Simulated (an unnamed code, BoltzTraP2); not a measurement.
# Strain and the band edges of SrO

Aim: how do the band edges of SrO move and split under small strains? The cell was relaxed beforehand at this level; its volume lies 6.2 % under that of the starting entry.

Calculated with the unnamed code; DFT LDA, scalar-relativistic, plane waves, PAW.

## Step 1: Starting point

It takes space group P6_3/mmc (No. 194, hexagonal). The conventional cell has a = 3.478 Å, b = 3.478 Å, c = 6.086 Å, α = 90.00°, β = 90.00°, γ = 120.00°. Sr has 6 O at 2.52 Å nearest. O has 6 Sr at 2.52 Å nearest. Farther neighbours and most contacts between anions are not listed.

## Step 2: Tight relaxation

The runs that follow take small differences, which need a base closer to rest than an ordinary relaxation gives.

The input, input.yaml:

```yaml
crystal:
  lattice:
    - [3.4778505174, 0.0, 0.0]
    - [-1.7389252587, 3.0119068987, 0.0]
    - [0.0, 0.0, 6.0863165411]
  atoms:
    - { symbol: Sr, position: [0.3333333333, 0.6666666667, 0.25] }
    - { symbol: Sr, position: [0.6666666667, 0.3333333333, 0.75] }
    - { symbol: O, position: [0.0, 0.0, 0.0] }
    - { symbol: O, position: [0.0, 0.0, 0.5] }
kpoints:
  mp_grid: { grid: [9, 9, 4] }
hamiltonian:
  xc: lda
scf:
  occupations: { method: fixed }
output:
  forces: true
  stress: true
  eigenvalues: true
relax:
  adjacent_minimum: "off"
  f_tol: 0.001
  max_steps: 60
  cell: { stress_tol: 0.01 }
```

Launch:

```sh
dft run input.yaml --threads 2 --pin off --max-ram 5120MiB --backend cpu --events-out ev --progress --plain --runs-dir out
```

Numbers of over 12 decimals in the logs are rounded to 6 here.

What it wrote:

```text
Engine: dft, aarch64-unknown-linux-gnu
Pseudopotentials: kind: paw
Pseudopotential: Sr, paw, valence charge 10, recommended cutoff 420 eV (normal), Sr.paw
Pseudopotential: O, paw, valence charge 6, recommended cutoff 420 eV (normal), O.paw
Functional definition: SPW92
  exchange = slater_x
  correlation = pw_c
Crystal: 4 atoms, lattice volume = 63.754 Å³
Basis set: ecut = 420 eV, 1275 PW (Γ)
[...]
F+E_penalty+E_count = -8005.35407421 eV   max|allowed force component| = 3.701e-17 eV/Å   (the final SCF, on the basis selected at the relaxed cell)
  cell:  # Å, volume = 63.7443 Å³
    - [3.477675, 0.0, 0.0]
    - [-1.738838, 3.011755, 0.0]
    - [0.0, 0.0, 6.086011]
  atoms:
    - { symbol: Sr, position: [0.333333, 0.666667, 0.250000] }
    - { symbol: Sr, position: [0.666667, 0.333333, 0.750000] }
    - { symbol: O, position: [0, 0, 0.0] }
    - { symbol: O, position: [0, 0, 0.500000] }
[key lines of the parts left out:]
SCF converged after 5 iterations
Free energy (F): -8005.354074 eV
Fermi energy:    8.843914 eV
P = ⅓ Tr σ = -0.0000 GPa (-0.000 kbar)
```

Elapsed: 5.1 s, on 2 threads of Arm Neoverse V2, shared host; peak memory 0.33 GiB; 9.9 s of CPU time.

Little changed from the start: no atom moved by 0.005 Å and no cell edge by 0.1 %.

Numbers from this step:

| Quantity | Value |
| --- | --- |
| free energy | -8005.3541 eV |
| pressure | -4.79e-5 GPa |
| energy per atom | -2001.3385 eV |
| volume per atom | 15.94 Å³ |
| VBM k | 0, 0, 0 |
| CBM k | 0, 0.4444, 0 |
| gap on the ground-state mesh | 2.970 eV |
| direct gap on the ground-state mesh | 3.222 eV |

## Step 3: Curvature at the band edges

Central differences along 13 directions give the curvature at each extremum. Two step lengths are used, which the caption names.

The input, input.yaml:

```yaml
crystal:
  lattice:
    - [3.4776753869, 0.0, 0.0]
    - [-1.7388376934, 3.0117552312, 0.0]
    - [0.0, 0.0, 6.0860107536]
  atoms:
    - { symbol: Sr, position: [0.3333333333, 0.6666666667, 0.25] }
    - { symbol: Sr, position: [0.6666666667, 0.3333333333, 0.75] }
    - { symbol: O, position: [0.0, 0.0, 0.0] }
    - { symbol: O, position: [0.0, 0.0, 0.5] }
kpoints:
  mp_grid: { grid: [9, 9, 4] }
hamiltonian:
  xc: lda
scf:
  occupations: { method: gaussian, width: 0.01 }
  n_extra_bands: 10
output:
  eigenvalues: true
  eigenstates:
    kpoints:
      - [0.0, -0.5, 0.0]
      - [0.004427914, -0.502213957, 0.0]
      - [0.0, -0.496165314, 0.0]
      - [0.0, -0.5, 0.00774895]
      - [0.003131008, -0.498853972, 0.0]
      - [0.003131008, -0.504277036, 0.0]
      - [0.003131008, -0.501565504, 0.005479335]
      - [0.003131008, -0.501565504, -0.005479335]
      [... 204 more points cut here ...]
checkpoint:
  read: start.run
  write: ck
  compress: false
  write_wavefunctions: false
  write_every: 100000
```

What it wrote:

```text
[...]
Crystal: 4 atoms, lattice volume = 63.744 Å³
Basis set: ecut = 420 eV, 1275 PW (Γ)
Bands: 26, of which v1, the nominal top of the filled ones, is band 16 counted from 1 (15 counted from 0)
Symmetry: 24 space group operations
[...]
k-points: 36 of 324
[...]
--- Band table (eV; the first three rows and the last of 36) ---
  k-point 0: bands = [... 12 lower, 7.7114, 7.9541, 7.9541, 8.8439, 12.0826, 13.8613, 13.9395, 15.1220, ... 6 higher]
  k-point 1: bands = [... 12 lower, 7.7315, 7.9021, 7.9021, 8.2107, 12.6645, 13.8866, 14.2239, 15.4342, ... 6 higher]
  k-point 2: bands = [... 12 lower, 7.8001, 7.8001, 7.8001, 7.8001, 13.6443, 13.6443, 14.9640, 14.9640, ... 6 higher]
  k-point 35: bands = [... 12 lower, 7.6409, 7.6409, 8.2107, 8.2107, 13.9079, 13.9079, 15.7131, 15.7131, ... 6 higher]
[key lines of the parts left out:]
SCF converged after 7 iterations
Free energy (F): -8005.354074 eV
Fermi energy:    10.328898 eV
```

Elapsed: 8.3 s, on 2 threads; peak memory 0.38 GiB.

Numbers from this step:

```
gap                             : 2.938 eV
least direct gap at the extrema : 3.190 eV
```

Principal masses from central differences at 0.008 and 0.03 1/Å; none where several bands meet, where no mass tensor could be fitted or where the gap at the point is too small for a parabola. Band extrema:

```
      band  point  k1    k2  k3  valleys in the zone  degeneracy  E - E_VBM (eV)  direct gap there (eV)  m1 (m_e)  m2 (m_e)  m3 (m_e)  DOS mass of one valley (m_e)  conductivity mass (m_e)  non-parabolicity (1/eV)
conduction      M   0  -0.5   0                    3           1           2.938                   3.19      0.51     0.537      1.54                          0.75                    0.671                        -
conduction      Γ   0     0   0                    1           1           3.239                  3.239     0.319     0.319     0.366                         0.334                    0.333                        -
   valence      Γ   0     0   0                    1           1               0                  3.239     0.328      1.99      1.99                          1.09                     0.74                        -
   valence      M   0  -0.5   0                    3           1         -0.2522                   3.19         -         -         -                             -                        -                        -
```

The refined gap is 2.938 eV, 32 meV under the value on the ground-state mesh, which misses an extremum.

## Step 4: Strained cell: uniform, +0.5 %

Uniform scaling of the cell gives the volume potentials and the stiffness against it.

The cell differs from the one that the last finished run ended in (a 3.478 → 3.495 Å, b 3.478 → 3.495 Å, c 6.086 → 6.116 Å).

The input, input.yaml:

```yaml
crystal:
  lattice:
    - [3.4950637638, 0.0, 0.0]
    - [-1.7475318819, 3.0268140073, 0.0]
    - [0.0, 0.0, 6.1164408074]
  atoms:
    - { symbol: Sr, position: [0.3333333333, 0.6666666667, 0.25] }
    - { symbol: Sr, position: [0.6666666667, 0.3333333333, 0.75] }
    - { symbol: O, position: [0.0, 0.0, 0.0] }
    - { symbol: O, position: [0.0, 0.0, 0.5] }
kpoints:
  mp_grid: { grid: [6, 6, 4] }
hamiltonian:
  xc: lda
scf:
  occupations: { method: gaussian, width: 0.01 }
  n_extra_bands: 7
output:
  forces: true
  stress: true
  eigenvalues: true
  eigenstates:
    kpoints:
      - [0.5, 0.5, 0.0]
      - [0.0, 0.5, 0.0]
      - [0.5, 0.0, 0.0]
      - [0.0, 0.0, 0.0]
      - [0.0, 0.0, 0.0]
  write_potential: true
  volumetric_format: npy
```

What it wrote:

```text
[...]
Crystal: 4 atoms, lattice volume = 64.705 Å³
Basis set: ecut = 420 eV, 1287 PW (Γ)
Bands: 23, of which v1, the nominal top of the filled ones, is band 16 counted from 1 (15 counted from 0)
Symmetry: 24 space group operations
[...]
k-points: 21 of 144
[...]
k-point 0: bands = [... 12 lower, 7.5526, 7.7949, 7.7949, 8.6581, 11.8094, 13.6422, 13.7443, 14.9062, ... 3 higher]
  k-point 1: bands = [... 12 lower, 7.5727, 7.7434, 7.7434, 8.0311, 12.3917, 13.6615, 14.0183, 15.2117, ... 3 higher]
  k-point 2: bands = [... 12 lower, 7.6422, 7.6422, 7.6422, 7.6422, 13.3892, 13.3892, 14.7177, 14.7177, ... 3 higher]
  k-point 20: bands = [... 12 lower, 7.4738, 7.4738, 8.0124, 8.0124, 13.6815, 13.6815, 15.4798, 15.4798, ... 3 higher]
[key lines of the parts left out:]
SCF converged after 6 iterations
Free energy (F): -8005.349365 eV
Fermi energy:    10.127595 eV
P = ⅓ Tr σ = -1.4580 GPa (-14.580 kbar)
```

Elapsed: 1.4 s, on 2 threads; peak memory 0.29 GiB; 2.5 s of CPU time.

A gap read on the k-mesh alone can miss the band edges.

From the run's Fermi level; bands 1 to 16 are filled. Levels at the listed points:

```
 k1   k2  k3  band 14 (eV)  band 15 (eV)  band 16 (eV)  band 17 (eV)  band 18 (eV)  band 19 (eV)
0.5  0.5   0        -2.822        -2.001         -1.72          1.47         4.298         4.591
  0  0.5   0        -2.822        -2.001         -1.72          1.47         4.298         4.591
0.5    0   0        -2.822        -2.001         -1.72          1.47         4.298         4.591
  0    0   0        -2.333        -2.333         -1.47         1.682         3.515         3.617
  0    0   0        -2.333        -2.333         -1.47         1.682         3.515         3.617
```

The pressure is -1.46 GPa.

## Step 5: Strained cell: uniform, -0.5 %

The same strain reversed: the difference of the two runs gives the linear term.

The cell differs from the one that the last finished run ended in (a 3.495 → 3.460 Å, b 3.495 → 3.460 Å, c 6.116 → 6.056 Å).

Changes to input.yaml since step 4:

```diff
@@ -2,5 +2,5 @@
   lattice:
-    - [3.4950637638, 0.0, 0.0]
-    - [-1.7475318819, 3.0268140073, 0.0]
-    - [0.0, 0.0, 6.1164408074]
+    - [3.46028701, 0.0, 0.0]
+    - [-1.730143505, 2.996696455, 0.0]
+    - [0.0, 0.0, 6.0555806999]
   atoms:
```

What it wrote:

```text
[...]
Crystal: 4 atoms, lattice volume = 62.793 Å³
Basis set: ecut = 420 eV, 1239 PW (Γ)
Bands: 23, of which v1, the nominal top of the filled ones, is band 16 counted from 1 (15 counted from 0)
Symmetry: 24 space group operations
[...]
k-points: 21 of 144
[...]
k-point 0: bands = [... 12 lower, 7.8738, 8.1182, 8.1182, 9.0329, 12.3617, 14.0845, 14.1378, 15.3414, ... 3 higher]
  k-point 1: bands = [... 12 lower, 7.8932, 8.0641, 8.0641, 8.3940, 12.9430, 14.1154, 14.4330, 15.6604, ... 3 higher]
  k-point 2: bands = [... 12 lower, 7.9613, 7.9613, 7.9613, 7.9613, 13.9030, 13.9030, 15.2166, 15.2166, ... 3 higher]
  k-point 20: bands = [... 12 lower, 7.8121, 7.8121, 8.4141, 8.4141, 14.1386, 14.1386, 15.9502, 15.9502, ... 3 higher]
[key lines of the parts left out:]
SCF converged after 6 iterations
Free energy (F): -8005.349420 eV
Fermi energy:    10.501149 eV
P = ⅓ Tr σ = 1.5655 GPa (15.655 kbar)
```

It took 1.3 s on 2 threads; peak memory 0.29 GiB.

From the run's Fermi level; bands 1 to 16 are filled. Levels at the listed points:

```
 k1   k2  k3  band 14 (eV)  band 15 (eV)  band 16 (eV)  band 17 (eV)  band 18 (eV)  band 19 (eV)
0.5  0.5   0        -2.821        -2.001        -1.721         1.468         4.421         4.688
  0  0.5   0        -2.821        -2.001        -1.721         1.468         4.421         4.688
0.5    0   0        -2.821        -2.001        -1.721         1.468         4.421         4.688
  0    0   0        -2.383        -2.383        -1.468         1.861         3.583         3.637
  0    0   0        -2.383        -2.383        -1.468         1.861         3.583         3.637
```

The pressure is 1.57 GPa.

The run ends at a pressure of 1.57 GPa.

## Step 6: Strained cell: along x, +0.5 %

A stretch along x gives the potentials and stresses for that axis.

The cell differs from the one that the last finished run ended in (a 3.460 → 3.495 Å, b 3.460 → 3.482 Å, c 6.056 → 6.086 Å).

Changes to input.yaml since step 5:

```diff
@@ -2,5 +2,5 @@
   lattice:
-    - [3.46028701, 0.0, 0.0]
-    - [-1.730143505, 2.996696455, 0.0]
-    - [0.0, 0.0, 6.0555806999]
+    - [3.4950637638, 0.0, 0.0]
+    - [-1.7475318819, 3.0117552312, 0.0]
+    - [0.0, 0.0, 6.0860107536]
   atoms:
@@ -30 +30,5 @@
   volumetric_format: npy
+relax:
+  adjacent_minimum: "off"
+  f_tol: 0.002
+  max_steps: 30
```

What it wrote:

```text
[...]
k-point 38: bands = [... 12 lower, 7.5142, 7.5142, 7.9721, 7.9721, 13.3327, 13.3327, 15.6735, 15.6735, ... 3 higher]
--- Relaxed structure (2 steps of the walk, 2 accepted, 0 SCFs on fresh bases) ---
  F+E_penalty+E_count = -8005.35309159 eV   max|allowed force component| = 2.627e-4 eV/Å
  atoms:
    - { symbol: Sr, position: [0.333459, 0.666918, 0.25] }
    - { symbol: Sr, position: [0.666541, 0.333082, 0.75] }
    - { symbol: O, position: [0, 0.0, 0] }
    - { symbol: O, position: [0, 0.0, 0.5] }
[key lines of the parts left out:]
SCF converged after 6 iterations
Free energy (F): -8005.353092 eV
Fermi energy:    10.255370 eV
P = ⅓ Tr σ = -0.4693 GPa (-4.693 kbar)
```

The job ended after 3.7 s (2 threads; peak memory 0.33 GiB; 7 s of CPU time).

Hardly anything moved in the relaxation; the energy changed by under 0.2 meV an atom.

From the run's Fermi level; bands 1 to 16 are filled. Levels at the listed points:

```
 k1   k2  k3  band 14 (eV)  band 15 (eV)  band 16 (eV)  band 17 (eV)  band 18 (eV)  band 19 (eV)
0.5  0.5   0        -2.829        -2.006        -1.715         1.463         4.334         4.628
  0  0.5   0        -2.824        -2.016        -1.715         1.469         4.343         4.606
0.5    0   0        -2.829        -2.006        -1.715         1.463         4.334         4.628
  0    0   0        -2.365        -2.353        -1.463         1.734         3.533         3.635
  0    0   0        -2.365        -2.353        -1.463         1.734         3.533         3.635
```

## Step 7: Strained cell: along x, -0.5 %

The same strain reversed: the difference of the two runs gives the linear term.

The cell differs from the one that the last finished run ended in (a 3.495 → 3.460 Å, b 3.482 → 3.473 Å, γ 120.1 → 119.9°).

Changes to input.yaml since step 6:

```diff
@@ -2,4 +2,4 @@
   lattice:
-    - [3.4950637638, 0.0, 0.0]
-    - [-1.7475318819, 3.0117552312, 0.0]
+    - [3.46028701, 0.0, 0.0]
+    - [-1.730143505, 3.0117552312, 0.0]
     - [0.0, 0.0, 6.0860107536]
```

What it wrote:

```text
[...]
Crystal: 4 atoms, lattice volume = 63.426 Å³
Basis set: ecut = 420 eV, 1267 PW (Γ)
Bands: 23, of which v1, the nominal top of the filled ones, is band 16 counted from 1 (15 counted from 0)
Symmetry: 8 space group operations
[...]
k-points: 39 of 144
[...]
k-point 38: bands = [... 12 lower, 7.6101, 7.6101, 8.0913, 8.0913, 13.4692, 13.4692, 15.8488, 15.8488, ... 3 higher]
--- Relaxed structure (2 steps of the walk, 2 accepted, 0 SCFs on fresh bases) ---
  F+E_penalty+E_count = -8005.35321288 eV   max|allowed force component| = 3.448e-4 eV/Å
  atoms:
    - { symbol: Sr, position: [0.333177, 0.666354, 0.25] }
    - { symbol: Sr, position: [0.666823, 0.333646, 0.75] }
    - { symbol: O, position: [0, 0, 0] }
    - { symbol: O, position: [0, 0, 0.5] }
[key lines of the parts left out:]
SCF converged after 6 iterations
Free energy (F): -8005.353213 eV
Fermi energy:    10.367885 eV
P = ⅓ Tr σ = 0.4807 GPa (4.807 kbar)
```

Wall time 3.7 s (2 threads); peak memory 0.33 GiB; 7 s of CPU time.

Hardly anything moved in the relaxation; the energy changed by under 0.2 meV an atom.

From the run's Fermi level; bands 1 to 16 are filled. Levels at the listed points:

```
 k1   k2  k3  band 14 (eV)  band 15 (eV)  band 16 (eV)  band 17 (eV)  band 18 (eV)  band 19 (eV)
0.5  0.5   0        -2.813        -1.995        -1.724         1.477         4.386         4.653
  0  0.5   0        -2.818        -1.985        -1.724         1.471         4.375         4.675
0.5    0   0        -2.813        -1.995        -1.724         1.477         4.386         4.653
  0    0   0        -2.362        -2.348        -1.471         1.808         3.567         3.621
  0    0   0        -2.362        -2.348        -1.471         1.808         3.567         3.621
```

## Step 8: Strained cell: along z, +0.5 %

A stretch along z gives the potentials and stresses for that axis.

The cell differs from the one that the last finished run ended in (a 3.460 → 3.478 Å, c 6.086 → 6.116 Å; other edges change by under 0.2 %).

Changes to input.yaml since step 7:

```diff
@@ -2,5 +2,5 @@
   lattice:
-    - [3.46028701, 0.0, 0.0]
-    - [-1.730143505, 3.0117552312, 0.0]
-    - [0.0, 0.0, 6.0860107536]
+    - [3.4776753869, 0.0, 0.0]
+    - [-1.7388376934, 3.0117552312, 0.0]
+    - [0.0, 0.0, 6.1164408074]
   atoms:
@@ -30,5 +30 @@
   volumetric_format: npy
-relax:
-  adjacent_minimum: "off"
-  f_tol: 0.002
-  max_steps: 30
```

What it wrote:

```text
[...]
Crystal: 4 atoms, lattice volume = 64.063 Å³
Basis set: ecut = 420 eV, 1287 PW (Γ)
Bands: 23, of which v1, the nominal top of the filled ones, is band 16 counted from 1 (15 counted from 0)
Symmetry: 24 space group operations
[...]
k-points: 21 of 144
[...]
k-point 0: bands = [... 12 lower, 7.6728, 7.9106, 7.9106, 8.7614, 11.9929, 13.7859, 13.8430, 15.0471, ... 3 higher]
  k-point 1: bands = [... 12 lower, 7.6929, 7.8600, 7.8600, 8.1356, 12.5723, 13.8032, 14.1289, 15.3537, ... 3 higher]
  k-point 2: bands = [... 12 lower, 7.7605, 7.7605, 7.7605, 7.7605, 13.5441, 13.5441, 14.8783, 14.8783, ... 3 higher]
  k-point 20: bands = [... 12 lower, 7.5759, 7.5759, 8.1400, 8.1400, 13.8385, 13.8385, 15.6581, 15.6581, ... 3 higher]
[key lines of the parts left out:]
SCF converged after 6 iterations
Free energy (F): -8005.352757 eV
Fermi energy:    10.239640 eV
P = ⅓ Tr σ = -0.5538 GPa (-5.538 kbar)
```

Elapsed: 1.3 s, on 2 threads; peak memory 0.29 GiB.

From the run's Fermi level; bands 1 to 16 are filled. Levels at the listed points:

```
 k1   k2  k3  band 14 (eV)  band 15 (eV)  band 16 (eV)  band 17 (eV)  band 18 (eV)  band 19 (eV)
0.5  0.5   0        -2.811        -1.985         -1.73         1.478         4.341         4.629
  0  0.5   0        -2.811        -1.985         -1.73         1.478         4.341         4.629
0.5    0   0        -2.811        -1.985         -1.73         1.478         4.341         4.629
  0    0   0        -2.329        -2.329        -1.478         1.753         3.546         3.603
  0    0   0        -2.329        -2.329        -1.478         1.753         3.546         3.603
```

At this level the gap is 2.96 eV on the k-mesh of the self-consistent run, which can miss the band edges.

(Part 1 of 2 ends here.)

[Launcher and loader lines and one remark on files are left out of these logs.]

[Logs are printed without paths, hosts, clocks, repeated set-up lines and the standing remarks that a program may print on its own settings, such as how far it seeks lower states.]

[Hosts, paths, dates, database ids (printed as entryN), source tags and the programs' standing remarks are cut or masked in the printed files.]
